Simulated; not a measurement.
# Bands by layer and vacuum level of the (311) face of bcc Rb (18-atom slab)

How far below the vacuum do the levels of the (311) face of bcc Rb (18-atom slab) lie, and where along the normal do they sit?

Main program and level: unnamed code; DFT, PBE, plane-wave PAW, default files, scalar-relativistic.

The database entry behind the starting cell lists a temperature near 78 K, so it need not match the best structure at ambient conditions.

### 1. Starting point

The structure is cubic, space group Im-3m (No. 229). Conventional cell: a = 5.605 Å, b = 5.605 Å, c = 5.605 Å, α = 90.00°, β = 90.00°, γ = 90.00°. Nearest to Rb lie 8 Rb at 4.85 Å.

### 2. The crystal that the slab is cut from

The crystal itself, as given and without relaxation, is the reference for what the surface changes.

The input, input.yaml:

```yaml
crystal:
  lattice:
    - [-2.8025, 2.8025, 2.8025]
    - [2.8025, -2.8025, 2.8025]
    - [2.8025, 2.8025, -2.8025]
  atoms:
    - { symbol: Rb, position: [0.0, 0.0, 0.0] }
kpoints:
  mp_grid: { grid: [10, 10, 10] }
scf:
  occupations: { method: fermi_dirac, width: 0.05 }
  n_extra_bands: 12
hamiltonian:
  xc: pbe
  pseudopotentials: { kind: paw }
output:
  forces: true
  stress: true
  dos:
    projected: true
    de: 0.05
    e_range: [-30, 12]
    nscf_kmesh: { grid: [14, 14, 14] }
```

The run is started by

```sh
> dft run input.yaml --threads 4 --pin off --max-ram 14336MiB --backend cpu --events-out ev --progress --plain --runs-dir out
```

Numbers of over 12 decimals in the logs are rounded to 6 here.

The log of the run:

```text
scf.n_extra_bands = 12 over 5 filled bands (N_el = 9.0): the run solves 17 bands
Engine: dft, aarch64-unknown-linux-gnu
Pseudopotentials: kind: paw
Pseudopotential: Rb, paw, valence charge 9, recommended cutoff 420 eV (normal), Rb.paw
Functional definition: PBE
  parameter kappa = 0.804
  parameter beta = 0.066725
  exchange = pbe_x(kappa = kappa, mu = beta*pi^2/3)
  correlation = pbe_c(beta = beta)
Crystal: 1 atoms, lattice volume = 88.043 Å³
Basis set: ecut = 420 eV, 1721 PW (Γ), exchange–correlation on 72×72×72 points (8 copies of the dense FFT grid, shifted against one another)
Bands: 17, of which v1, the nominal top of the filled ones, is band 5 counted from 1 (4 counted from 0)
Symmetry: 48 space group operations
Space group: Im-3m (ITA 229), of the structure as read, at distance tolerance 4.4e-5 Å
k-points: 47 of 1000
Non-local potential: Rb, projectors of the file, l = 0: 3, l = 1: 2, l = 2: 2
PAW form: soft (Blöchl's): semilocal exchange-correlation on the pseudo side does not see the compensation charge
PAW one-centre angular grid: Rb, 110 points (default); XC on 64 Gauss nodes
Initial density: superposition of atomic densities (neutral atoms: chi_scale 0, normalization atom), corrected by the library's trained network
Initial wavefunctions: pseudopotential atomic-orbital guess
Functional: x = pbe(κ = 0.804, μ = 0.219515), c = pbe(β = 0.066725)
SCF iter   1: F=—  HF=-3267.349792 eV  |F-HF|=—  |Δ(HF+E_count)|=         —  Δρ=1.10e-4  dr2=4.18e-6  ethr=1.77e-3  ⟨swp⟩=8.0  Hψ=5316  notcnv=0  defer=40
preconditioner: auto → Kerker (q_TF=auto, 1.866 Å⁻¹)  [metal: Δε(μ)=0.083 eV  Ē_g=7.029 eV  σ=0.050 eV  W_gap=0.34  n_scr=12 (ndim 8)  ℏωp=4.0 eV  f_vac=0.000  D(μ)=1.19/eV (n_scr^D=0)]
SCF iter   2: F=—  HF=-3267.349988 eV  |F-HF|=—  |Δ(HF+E_count)|=   1.96e-4  Δρ=7.64e-5  dr2=2.84e-6  ethr=4.64e-8  ⟨swp⟩=3.9  Hψ=1710  notcnv=0  defer=143
SCF iter   3: F=—  HF=-3267.349992 eV  |F-HF|=—  |Δ(HF+E_count)|=   4.09e-6  Δρ=1.67e-5  dr2=1.84e-7  ethr=3.15e-8  ⟨swp⟩=2.0  Hψ=802  notcnv=0  defer=143
iter 4 did not close the SCF: its close was put off for the readings that it lacked (scf_convergence_deferred on its scf_iter line)
SCF iter   4: F=-3267.349993 eV  HF=-3267.349993 eV  |F-HF|=3.62e-8  |Δ(HF+E_count)|=   9.01e-7  Δρ=6.24e-6  dr2=3.36e-8  ethr=2.05e-9  ⟨swp⟩=2.4  Hψ=792  notcnv=0  defer=143
iter 5 did not close the SCF: its close was put off for the readings that it lacked (scf_convergence_deferred on its scf_iter line)
SCF iter   5: F=-3267.349993 eV  HF=-3267.349993 eV  |F-HF|=1.25e-9  |Δ(HF+E_count)|=   4.04e-8  Δρ=1.25e-6  dr2=3.08e-9  ethr=3.73e-10  ⟨swp⟩=2.5  Hψ=750  notcnv=0  defer=143
SCF iter   6: F=-3267.349993 eV  HF=-3267.349993 eV  |F-HF|=3.82e-11  |Δ(HF+E_count)|=   1.76e-9  Δρ=3.01e-7  dr2=1.82e-10  ethr=3.42e-11  ⟨swp⟩=8.0  Hψ=3973  notcnv=0
SCF 1 converged in 6 iterations: F = -3267.349993 eV  dr2 = 1.82e-10
  greatest PAW one-centre occupation: 0.975 electrons in one spin orbital (limit 2), on the Rb atom at site 0 (counted from 0), in its partial waves of l = 0
NSCF: frozen V_eff on 104 k-points
SCF converged after 6 iterations
Free energy (F): -3267.349993 eV
Harris-Foulkes:  -3267.349993 eV  (|F-HF|=3.82e-11)
Internal energy: -3267.340624 eV  (E = F + TS)
E sigma→0 (E₀):  -3267.345308 eV
Entropy (-TS):   -0.009369 eV (-9.369 meV/atom)
Fermi energy:    2.085539 eV
--- Per-component energies (eV) ---
  E_band       = -117.563337
  E_kinetic    = 190.828811
  E_local      = -701.798222  (includes V_loc(G=0)·N_el)
  E_nonlocal   = 173.611046
  E_hartree    = 195.996139
  E_xc         = -129.301126
  E_vxc        = -135.219125  (∫ρ·V_xc dr)
  E_paw        = -2618.024515  (= ΣΔE_a)
  E_vpaw       = -36.978405  (= ΣTr[D̂ρ^β])
  E_aug_tail   = -0.000001  (compensation charges beyond the density's cutoff)
  E_ewald      = -378.652756
  E_smearing   = -0.009369  (= −TS)
  E_closure    = -0.000000  (closes the sum)
  Σ components = -3267.349993   (vs F -3267.349993, Δ=0.00e0)
--- Forces (eV/Å), atoms counted from 1 ---
  atom   1  Rb    -0.00000000     0.00000000    -0.00000000
  max |Σ_I F_I| component: 3.08e-32 eV/Å
--- Stress (GPa, compression-positive) ---
        0.107693       0.000000      -0.000000
       -0.000000       0.107693       0.000000
       -0.000000       0.000000       0.107693
  P = ⅓ Tr σ = 0.1077 GPa (1.077 kbar)
--- Band table (eV; the first three rows and the last of 47) ---
  k-point 0: bands = [... 1 lower, -10.8406, -10.8406, -10.8406, 0.0670, 5.7917, 5.7917, 5.7917, 6.7471, ... 8 higher]
  k-point 1: bands = [... 1 lower, -10.8511, -10.8441, -10.8406, 0.1886, 5.5969, 5.6254, 5.9046, 6.5236, ... 8 higher]
  k-point 2: bands = [... 1 lower, -10.8784, -10.8530, -10.8406, 0.5417, 4.9468, 5.2829, 6.2378, 6.5073, ... 8 higher]
  k-point 46: bands = [... 1 lower, -10.9172, -10.9172, -10.9172, 3.3178, 3.3178, 5.4174, 5.4174, 5.4174, ... 8 higher]
```

Elapsed: 2.3 s, on 4 threads of Arm Neoverse V2, shared host; peak memory 0.35 GiB; 7.3 s of CPU time.

Numbers from this step:

```
free energy                                    : -3267.3500 eV
energy at zero smearing                        : -3267.3453 eV
smearing term TS                               : 0.009369 eV
Fermi energy                                   : 2.086 eV
symmetry operations                            : 48
pressure                                       : 0.1077 GPa
zero of energy                                 : Fermi level
share of occupied states in no projected shell : 0.0028 of the occupied states in the window
DOS at the Fermi level                         : 0.9033 states/eV/cell
```

The spectra weight each projected shell by its atomic cross section (Dirac–Hartree–Slater) and angular factor, for unpolarised light with the analyser at 60° from the beam. Broadening, on top of any smearing of the DOS itself: a Gaussian of 0.2 eV and a Lorentzian of 0.05 eV plus 0.03 times the binding energy (full widths), Fermi edge at 300 K. Curves are cut 10 eV under the photon energy, above any shell that the free atom's threshold puts out of reach, or at the lower edge of the window: 11.2 eV at 21.2 eV, 30 eV at 40.8 eV, 30 eV at 1486.7 eV, 30 eV at 2984.3 eV and 30 eV at 8047.8 eV. Dipole terms alone, which is rough above 3 keV; no background, satellites or final-state effects.

Share of each shell in the spectrum's area (%), by photon energy:

| shell | 21.2 eV | 40.8 eV | 1486.7 eV | 2984.3 eV | 8047.8 eV |
| --- | --- | --- | --- | --- | --- |
| Rb 4s | 0.0 | 2.8 | 26.2 | 32.7 | 48.3 |
| Rb 5s | 90.7 | 0.5 | 0.8 | 1.0 | 1.4 |
| Rb 4p | 0.0 | 96.7 | 73.0 | 66.4 | 50.3 |
| Rb 5p* | 9.3 | 0.0 | 0.0 | 0.0 | 0.0 |

At the Fermi level the DOS is 0.90 states/eV a cell, and on the broadened curves Rb 5s holds 91 % of the total there.

### 3. Relaxing the atoms

System of this step: Rb. The cell holds 18 atoms: 18 Rb. Its edges and angles: a = 7.927 Å, b = 17.725 Å, c = 28.365 Å, α = 90.0°, β = 90.0°, γ = 132.1°. It derives from Rb. How the cell was made: stoichiometric; both faces alike. Regions: L1, 1 atom (1 Rb); L2, 1 atom (1 Rb); L3, 1 atom (1 Rb); mid, 4 atoms (4 Rb); rest, 11 atoms (11 Rb). Vacuum lies along c.

The cut or typed positions aren't at rest, and spectra shift with geometry, so the relaxation comes first. 6 atoms are held to stand for the bulk.

The input, input.yaml:

```yaml
crystal:
  lattice:
    - [7.9266670171, 0.0, 0.0]
    - [-11.8900005257, 13.1448901669, 0.0]
    - [0.0, 0.0, 28.364754234]
  atoms:
    - { symbol: Rb, position: [0.204545455, 0.803030303, 0.753214855] }
    - { symbol: Rb, position: [0.659090909, 0.439393939, 0.723424872] }
    - { symbol: Rb, position: [0.113636364, 0.075757576, 0.693634889] }
    - { symbol: Rb, position: [0.568181818, 0.712121212, 0.663844906] }
    - { symbol: Rb, position: [0.022727273, 0.348484848, 0.634054923] }
    - { symbol: Rb, position: [0.477272727, 0.984848485, 0.60426494] }
    - { symbol: Rb, position: [0.931818182, 0.621212121, 0.574474957] }
    - { symbol: Rb, position: [0.386363636, 0.257575758, 0.544684974] }
    - { symbol: Rb, position: [0.840909091, 0.893939394, 0.514894991] }
    - { symbol: Rb, position: [0.295454545, 0.53030303, 0.485105009] }
    - { symbol: Rb, position: [0.75, 0.166666667, 0.455315026] }
    - { symbol: Rb, position: [0.204545455, 0.803030303, 0.425525043] }
    - { symbol: Rb, position: [0.659090909, 0.439393939, 0.39573506] }
    - { symbol: Rb, position: [0.113636364, 0.075757576, 0.365945077] }
    - { symbol: Rb, position: [0.568181818, 0.712121212, 0.336155094] }
    - { symbol: Rb, position: [0.022727273, 0.348484848, 0.306365111] }
    - { symbol: Rb, position: [0.477272727, 0.984848485, 0.276575128] }
    - { symbol: Rb, position: [0.931818182, 0.621212121, 0.246785145] }
kpoints:
  mp_grid: { grid: [6, 6, 1] }
scf:
  occupations: { method: fermi_dirac, width: 0.05 }
  n_extra_bands: 14
hamiltonian:
  xc: pbe
  pseudopotentials: { kind: paw }
output:
  forces: true
  write_potential: true
  volumetric_format: []
relax:
  f_tol: 0.03
  max_steps: 45
  constraints: [{ sites: [6, 7, 8, 9, 10, 11] }]
```

The log of the run:

```text
[...]
Crystal: 18 atoms, lattice volume = 2955.470 Å³
Basis set: ecut = 420 eV, 57777 PW (Γ), exchange–correlation on 108×240×384 points (8 copies of the dense FFT grid, shifted against one another)
Bands: 95, of which v1, the nominal top of the filled ones, is band 81 counted from 1 (80 counted from 0)
Symmetry: 4 space group operations
[...]
k-points: 13 of 36
[...]
SCF iter   1: F=—  HF=-58811.146760 eV  |F-HF|=—  |Δ(HF+E_count)|=         —  Δρ=9.49e-4  dr2=1.58e0  ethr=1.77e-3  ⟨swp⟩=16.6  Hψ=6650  notcnv=0
[...]
SCF iter   6: F=-58811.037443 eV  HF=-58811.037444 eV  |F-HF|=3.66e-7  |Δ(HF+E_count)|=   1.59e-7  Δρ=3.49e-6  dr2=1.48e-6  ethr=1.39e-8  ⟨swp⟩=18.5  Hψ=12589  notcnv=0
SCF 1 converged in 6 iterations: F = -58811.037443 eV  dr2 = 1.48e-6
[...]
relax step   1: F+E_penalty+E_count = -58811.03744330 eV  Δ(F+E_penalty+E_count) = +0.000e0 eV  max|allowed force component| = 4.071e-2 eV/Å  Δτ_max = 0.0000 Å  (6 SCF iters, dr2 threshold 2.25e-5 eV, accepted)
[...]
iter 1 solved again at ethr=4.89e-8 eV; its pass at ethr=3.10e-3 eV (dr2=7.93e-5 eV) is discarded
SCF iter   1: F=—  HF=-58811.042404 eV  |F-HF|=—  |Δ(HF+E_count)|=         —  Δρ=2.98e-5  dr2=1.63e-4  ethr=4.89e-8  ⟨swp⟩=4.1  Hψ=4867  notcnv=0
eigensolver tolerance schedule calibrated: the retry pair's looser diagonalisation under-reported the residual by θ = 0.51 (0.11/decade); ethr = c·dr2/N_el runs at the constant in force after the calibration composes with the one it found (an armed cap, an earlier calibration), c = 8.8e-2
[...]
SCF iter   2: F=—  HF=-58811.042378 eV  |F-HF|=—  |Δ(HF+E_count)|=   2.64e-5  Δρ=1.75e-5  dr2=1.83e-5  ethr=4.89e-8  ⟨swp⟩=2.0  Hψ=2095  notcnv=0
[...]
SCF iter   5: F=-58811.042379 eV  HF=-58811.042379 eV  |F-HF|=1.52e-9  |Δ(HF+E_count)|=   1.38e-7  Δρ=3.56e-7  dr2=1.29e-8  ethr=5.42e-11  ⟨swp⟩=14.5  Hψ=8780  notcnv=0
SCF 2 converged in 5 iterations: F = -58811.042379 eV  dr2 = 1.29e-8
relax step   2: F+E_penalty+E_count = -58811.04237885 eV  Δ(F+E_penalty+E_count) = -4.936e-3 eV  max|allowed force component| = 3.966e-2 eV/Å  Δτ_max = 0.0199 Å  (5 SCF iters, accepted)
SCF iter   1: F=—  HF=-58811.072757 eV  |F-HF|=—  |Δ(HF+E_count)|=         —  Δρ=2.46e-4  dr2=7.02e-3  ethr=7.30e-5  ⟨swp⟩=8.1  Hψ=4278  notcnv=0
[...]
SCF iter   7: F=-58811.075299 eV  HF=-58811.075299 eV  |F-HF|=2.78e-9  |Δ(HF+E_count)|=   6.06e-9  Δρ=4.66e-7  dr2=1.83e-8  ethr=6.17e-11  ⟨swp⟩=12.5  Hψ=8725  notcnv=0
SCF 3 converged in 7 iterations: F = -58811.075299 eV  dr2 = 1.83e-8
[...]
relax step   3: F+E_penalty+E_count = -58811.07529885 eV  Δ(F+E_penalty+E_count) = -3.292e-2 eV  max|allowed force component| = 2.443e-2 eV/Å  Δτ_max = 0.1913 Å  (7 SCF iters, accepted)
[...]
relax step   4: F+E_penalty+E_count = -58811.08888753 eV  Δ(F+E_penalty+E_count) = -1.359e-2 eV  max|allowed force component| = 9.295e-3 eV/Å  Δτ_max = 0.1928 Å  (6 SCF iters, accepted)
[...]
relax step   5: F+E_penalty+E_count = -58811.09270312 eV  Δ(F+E_penalty+E_count) = -3.816e-3 eV  max|allowed force component| = 8.055e-3 eV/Å  Δτ_max = 0.1757 Å  (7 SCF iters, accepted)
SCF iter   1: F=—  HF=-58811.092018 eV  |F-HF|=—  |Δ(HF+E_count)|=         —  Δρ=1.56e-4  dr2=2.75e-3  ethr=1.43e-5  ⟨swp⟩=5.9  Hψ=3661  notcnv=0
[...]
SCF iter   6: F=-58811.093368 eV  HF=-58811.093368 eV  |F-HF|=1.45e-9  |Δ(HF+E_count)|=   1.19e-7  Δρ=7.55e-7  dr2=3.43e-8  ethr=6.17e-11  ⟨swp⟩=13.5  Hψ=10024  notcnv=0
SCF 6 converged in 6 iterations: F = -58811.093368 eV  dr2 = 3.43e-8
relax step   6: F+E_penalty+E_count = -58811.09336825 eV  Δ(F+E_penalty+E_count) = -6.651e-4 eV  max|allowed force component| = 1.132e-2 eV/Å  Δτ_max = 0.0980 Å  (6 SCF iters, accepted)
NSCF: frozen V_eff on 13 k-points
the band table was solved once a step of the walk had ended and its energy, with any forces and stress, was formed, with the checks that follow a solve (6788 applications of the Hamiltonian). They found nothing against the state; the energy, forces and stress were not computed again (output.eigenvalues in the input reference)
WARN: The output density's exchange-correlation potential varies sharply where the density is thin. Do not read a vacuum level from v_tot or v_xc, or from such a field of the output density. On a cell that repeats whose density bears no net charge and no dipole along the vacuum's axis use v_es (v_loc + v_h of the components); under efield.dipole_correction with no amplitude use v_es + v_field, which holds any externa [...]
SCF converged after 6 iterations
Free energy (F): -58811.093368 eV
[...]
Internal energy: -58810.946017 eV  (E = F + TS)
E sigma→0 (E₀):  -58811.019693 eV
Entropy (-TS):   -0.147351 eV (-8.186 meV/atom)
Fermi energy:    0.163151 eV
[...]
--- Forces (eV/Å), atoms counted from 1 ---
  atom   1  Rb     0.00000000    -0.00165361    -0.00063873
  atom   2  Rb     0.00000000    -0.00113865    -0.00149788
  atom   3  Rb    -0.00000000     0.00236402     0.00034983
  atom   4  Rb     0.00000000    -0.00103119    -0.00195462
  atom   5  Rb    -0.00000000     0.01131965     0.00148289
  atom   6  Rb     0.00000000    -0.00802030     0.00189780
  atom   7  Rb    -0.00000000     0.00709592     0.01373914
  atom   8  Rb     0.00000000    -0.00055439     0.03441742
  atom   9  Rb    -0.00000000     0.00133549    -0.01238309
  atom  10  Rb     0.00000000    -0.00133549     0.01238309
  atom  11  Rb    -0.00000000     0.00055439    -0.03441742
  atom  12  Rb     0.00000000    -0.00709592    -0.01373914
  atom  13  Rb    -0.00000000     0.00802030    -0.00189780
  atom  14  Rb     0.00000000    -0.01131965    -0.00148289
  atom  15  Rb    -0.00000000     0.00103119     0.00195462
  atom  16  Rb     0.00000000    -0.00236402    -0.00034983
  atom  17  Rb    -0.00000000     0.00113865     0.00149788
  atom  18  Rb    -0.00000000     0.00165361     0.00063873
  max |Σ_I F_I| component: 4.34e-19 eV/Å
--- Band table (eV; the first three rows and the last of 13) ---
  k-point 0: bands = [... 77 lower, -0.3418, -0.3192, -0.0318, 0.1696, 0.2325, 0.6406, 0.7816, 0.8274, ... 10 higher]
  k-point 1: bands = [... 77 lower, -0.3361, -0.1151, -0.0209, 0.0506, 0.4769, 0.5645, 0.6728, 0.7437, ... 10 higher]
  k-point 2: bands = [... 77 lower, -0.3027, 0.0289, 0.0525, 0.3194, 0.4011, 0.5963, 0.7194, 0.7763, ... 10 higher]
  k-point 12: bands = [... 77 lower, -0.2969, -0.2019, -0.1267, 0.0342, 0.0882, 0.1278, 0.2085, 0.3546, ... 10 higher]
--- Relaxed structure (6 steps of the walk, 6 accepted, 0 SCFs on fresh bases) ---
  F+E_penalty+E_count = -58811.09336825 eV   max|allowed force component| = 1.132e-2 eV/Å
  atoms:
    - { symbol: Rb, position: [0.280938, 0.853958, 0.753866] }
    - { symbol: Rb, position: [0.712161, 0.474774, 0.727958] }
    - { symbol: Rb, position: [0.132910, 0.088607, 0.699657] }
    - { symbol: Rb, position: [0.568965, 0.712643, 0.671016] }
    - { symbol: Rb, position: [0.00761761, 0.338412, 0.642807] }
    - { symbol: Rb, position: [0.478296, 0.985531, 0.600775] }
    - { symbol: Rb, position: [0.931818, 0.621212, 0.574475] }
    - { symbol: Rb, position: [0.386364, 0.257576, 0.544684974] }
    - { symbol: Rb, position: [0.840909, 0.893939, 0.514894991] }
    - { symbol: Rb, position: [0.295455, 0.530303, 0.485105009] }
    - { symbol: Rb, position: [0.750000, 0.166667, 0.455315026] }
    - { symbol: Rb, position: [0.204545, 0.803030, 0.425525043] }
    - { symbol: Rb, position: [0.658067, 0.438711, 0.399225] }
    - { symbol: Rb, position: [0.128746, 0.085831, 0.357193] }
    - { symbol: Rb, position: [0.567399, 0.711599, 0.328984] }
    - { symbol: Rb, position: [0.00345316, 0.335635, 0.300343] }
    - { symbol: Rb, position: [0.424203, 0.949469, 0.272042] }
    - { symbol: Rb, position: [0.855426, 0.570284, 0.246134] }
```

Wall time 5.5 min (4 threads); peak memory 6.9 GiB; 22 min of CPU time.

Step by step:

| step | energy less that of the first step (eV) | largest force component (eV/Å) |
| --- | --- | --- |
| 1 | 0.0000 | 0.0407 |
| 2 | -0.0049 | 0.0397 |
| 3 | -0.0379 | 0.0244 |
| 4 | -0.0514 | 0.0093 |
| 5 | -0.0553 | 0.0081 |
| 6 | -0.0559 | 0.0113 |

Forces are held to the 4 operations that the run works with; a distortion that breaks them can't arise in this run.

The atoms that moved most (Å):

| atom | dx | dy | dz | length |
| --- | --- | --- | --- | --- |
| Rb1 | 0.000 | 0.669 | 0.018 | 0.670 |
| Rb18 | 0.000 | -0.669 | -0.018 | 0.670 |
| Rb2 | 0.000 | 0.465 | 0.129 | 0.483 |
| Rb17 | 0.000 | -0.465 | -0.129 | 0.483 |
| Rb14 | 0.000 | 0.132 | -0.248 | 0.281 |
| Rb5 | 0.000 | -0.132 | 0.248 | 0.281 |
| Rb3 | 0.000 | 0.169 | 0.171 | 0.240 |
| Rb16 | 0.000 | -0.169 | -0.171 | 0.240 |

Numbers from this step:

- free energy: -58811.0934 eV
- energy at zero smearing: -58811.0197 eV
- smearing term TS: 0.1474 eV
- Fermi energy: 0.1632 eV
- symmetry operations: 4
- work function, upper face: 2.151 eV
- work function, lower face: 2.151 eV

The relaxation ends 3.1 meV an atom lower, with a largest force component of 0.011 eV/Å on the free atoms.

[end of part 1 of 3]

[Logs are printed without paths, hosts, clocks, repeated set-up lines and the standing remarks that a program may print on its own settings, such as how far it seeks lower states.]

[Hosts, paths, dates, database ids (printed as entryN), source tags and the programs' standing remarks are cut or masked in the printed files.]

[Maps of the electrostatic potential energy from the program leave out the sawtooth potential of an applied field or a dipole correction, so their vacuum need not be flat; work functions include it.]
